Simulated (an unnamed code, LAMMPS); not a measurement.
# Squeezing and shearing glassy 40SiO2-28Al2O3-16Li2O-16SrO (mol %) (85 atoms): runs compared

Aim: relax glassy 40SiO2-28Al2O3-16Li2O-16SrO (mol %) (85 atoms), then change its volume and shape to read moduli from the stress.

Computed with the unnamed code: Kohn-Sham DFT, PBE, PAW (set soft_2), plane waves.

### 1. The cell as built

The cell holds 85 atoms: 10 Si, 14 Al, 8 Li, 4 Sr and 49 O. Cell: a = 9.957 Å, b = 9.957 Å, c = 9.957 Å, α = 90.0°, β = 90.0°, γ = 90.0°. 85 atoms (10 Si, 14 Al, 8 Li, 4 Sr, 49 O) placed at random at 3.11 g/cm³, melted at 4000 K for 10 ps at fixed volume with the Morse and Coulomb pair potential with partial charges (Pedone, Malavasi, Menziani, Cormack and Segre, J. Phys. Chem. B 110, 11780 (2006)). Quenched from 4000 K to 300 K at 6 K/ps and fixed volume, held 5 ps, then minimised at fixed cell.

What the set-up can't give: The quench rate of 6 K/ps is many orders above laboratory rates, so the cell is likely richer in defects and strain than a real sample. The starting topology of bonds comes from the classical model, and needn't be the one that DFT or experiment would give. Sampling is at Γ alone.

### 2. The reference run

The reference is a single point at the end of the relaxation.

Every strained cell starts from the geometry of this run, and its atoms are relaxed with the cell held.

Its input, with most atom lines left out:

```yaml
crystal:
  lattice:
    - [9.9654, -0.03632, -0.05434]
    - [-0.03632, 10.17543, 0.1313]
    - [-0.05434, 0.1313, 10.05257]
  atoms:
    - { symbol: Si, position: [0.39327, 0.1046, 0.93139] }
    - { symbol: Si, position: [0.36782, 0.47765, 0.5975] }
    - { symbol: Si, position: [0.88091, 0.99122, 0.64225] }
    - { symbol: Si, position: [0.0292, 0.90069, 0.12798] }
    - { symbol: Si, position: [0.52804, 0.0884, 0.336] }
    - { symbol: Si, position: [0.52894, 0.68876, 0.40835] }
    - { symbol: Si, position: [0.98601, 0.36909, 0.82474] }
    [... atom lines 8 to 85 left out ...]
kpoints:
  mp_grid: { grid: [1, 1, 1] }
hamiltonian:
  xc: pbe
scf:
  occupations: { method: fermi_dirac, width: 0.05 }
output:
  forces: true
  stress: true
  populations: true
  dos:
    method: { smearing: { sigma: 0.1 } }
    de: 0.1
    projected: { site_lists: { Al: [Al], Li: [Li], O: [O], Si: [Si], Sr: [Sr] } }
  eigenvalues: true
  write_density: true
  write_potential: true
  volumetric_format: npy
```

| Quantity | Value |
| --- | --- |
| free energy per atom | -677.8289 eV/atom |
| r.m.s. force component | 0.00633 eV/Å |
| pressure | 0.01321 GPa |

Filled and empty levels are parted by 4.23 eV (at Γ alone); a semilocal functional tends to put such gaps too low. In a disordered cell it changes from sample to sample, and tail or defect levels can set it.

### 3. The runs

Each row is one run, on 4 threads of Intel Xeon Platinum 8259CL at 2.50GHz (Skylake/Cascade Lake), shared host. The free energy is the program's total, comparable only between runs with the same functional, potentials and atoms.

```csv
run,atoms,outcome,"ionic steps, all passes",free energy (eV),time,host memory (GiB)
Single point at the start,85,converged,-,-57611.384,6.9 s,1.5
Cell and atoms relaxed,85,converged,16,-57615.456,1.9 min,1.5
Single point at the relaxed geometry,85,converged,-,-57615.456,11 s,1.5
Volume -3 %,85,converged,18,-57615.443,2.3 min,1.5
Volume +3 %,85,converged,7,-57615.278,62 s,1.5
Volume -6 %,85,converged,16,-57614.798,2 min,1.5
Volume +6 %,85,converged,8,-57614.783,66 s,1.6
Volume -10 %,85,converged,12,-57613.031,86 s,1.5
Stretched by 1 % along x,85,converged,5,-57615.414,41 s,1.5
Compressed by 1 % along x,85,converged,5,-57615.415,39 s,1.5
Sheared by 2 % in xy,85,converged,5,-57615.402,38 s,1.5
```

In some runs the program notes that the SCF threshold is loose for the stress.

### 4. Pressure against volume

Atoms are relaxed at each volume, in the scaled cell.

```
volume change (%)  volume (Å³/atom)  energy change (meV/atom)  pressure (GPa)  largest move on relaxing (Å)  bonds  gap (eV)
              -10            10.791                     28.52            9.17                          0.55    165                4.77
               -6            11.270                      7.74            4.75                          0.79    162                4.57
               -3            11.630                      0.15            1.99                          0.99    160                4.41
               +0            11.990                      0.00            0.01                             -    154                4.23
               +3            12.350                      2.09           -1.82                          0.16    154                4.08
               +6            12.709                      7.92           -3.36                          0.34    153                3.94
```

### 5. Uniaxial strain and shear

Stress (GPa, compression positive) less that of the relaxed cell, atoms relaxed:

```
                   strain      xx      yy      zz      xy  energy change (meV/atom)
 stretched by 1 % along x  -1.265  -0.354  -0.362  -0.115                      0.49
compressed by 1 % along x   1.288   0.398   0.428   0.105                      0.48
     sheared by 2 % in xy  -0.215  -0.084  -0.125  -0.893                      0.63
```

### 6. Outcome

The bulk modulus, from the slope of pressure against ln V over the three points nearest the relaxed volume, is 63.4 GPa; a quadratic over all points gives a pressure derivative of about 6.1. The count of bonds runs from 153 to 165 over the series, so at some points contacts cross the cutoffs. At -10 %, -6 % and -3 % some atom moved by over 0.5 Å on relaxing, so those points may sit in another local minimum. The curvature of the energy over the same three points gives 33.3 GPa instead, so stress and energy disagree and the modulus is uncertain by that much. The gap goes from 4.77 eV at the smallest volume to 3.94 eV at the largest, -5.2 eV per unit of ln V by a straight line, on the run's k-points. In the Cartesian axes of the cell, finite differences give C11 = 128, C12 = 37.6, C13 = 39.5 and C66 = 44.7 GPa (the shear of 2 % is the engineering strain, εxy = 0.01). The mean of C11, C12 and C13, which equals the bulk modulus in a cubic or isotropic solid, is 68.2 GPa: it agrees with the bulk modulus within 10 %. For an isotropic solid C66 would equal (C11 − C12)/2 = 45.0 GPa; so small a sample needn't be isotropic, and C66 rests on one shear. With the bulk modulus and C66 as K and G, Young's modulus would be about 109 GPa and Poisson's ratio 0.21.

**Limits.** Strains are finite and relaxations stop at the force tolerance of the input, which can leave moduli too stiff; they are those of a static cell at zero temperature. Volumes are changed with the cell's shape held, so in an anisotropic solid the modulus lies over the one under free hydrostatic load. The program notes that the SCF threshold of the relaxations is loose for the stress.

The DFT runs together took 12 min of wall time.

[Logs are printed without paths, hosts, clocks, repeated set-up lines and the standing remarks that a program may print on its own settings, such as how far it seeks lower states.]

[Hosts, paths, dates, database ids (printed as entryN), source tags and the programs' standing remarks are cut or masked in the printed files.]
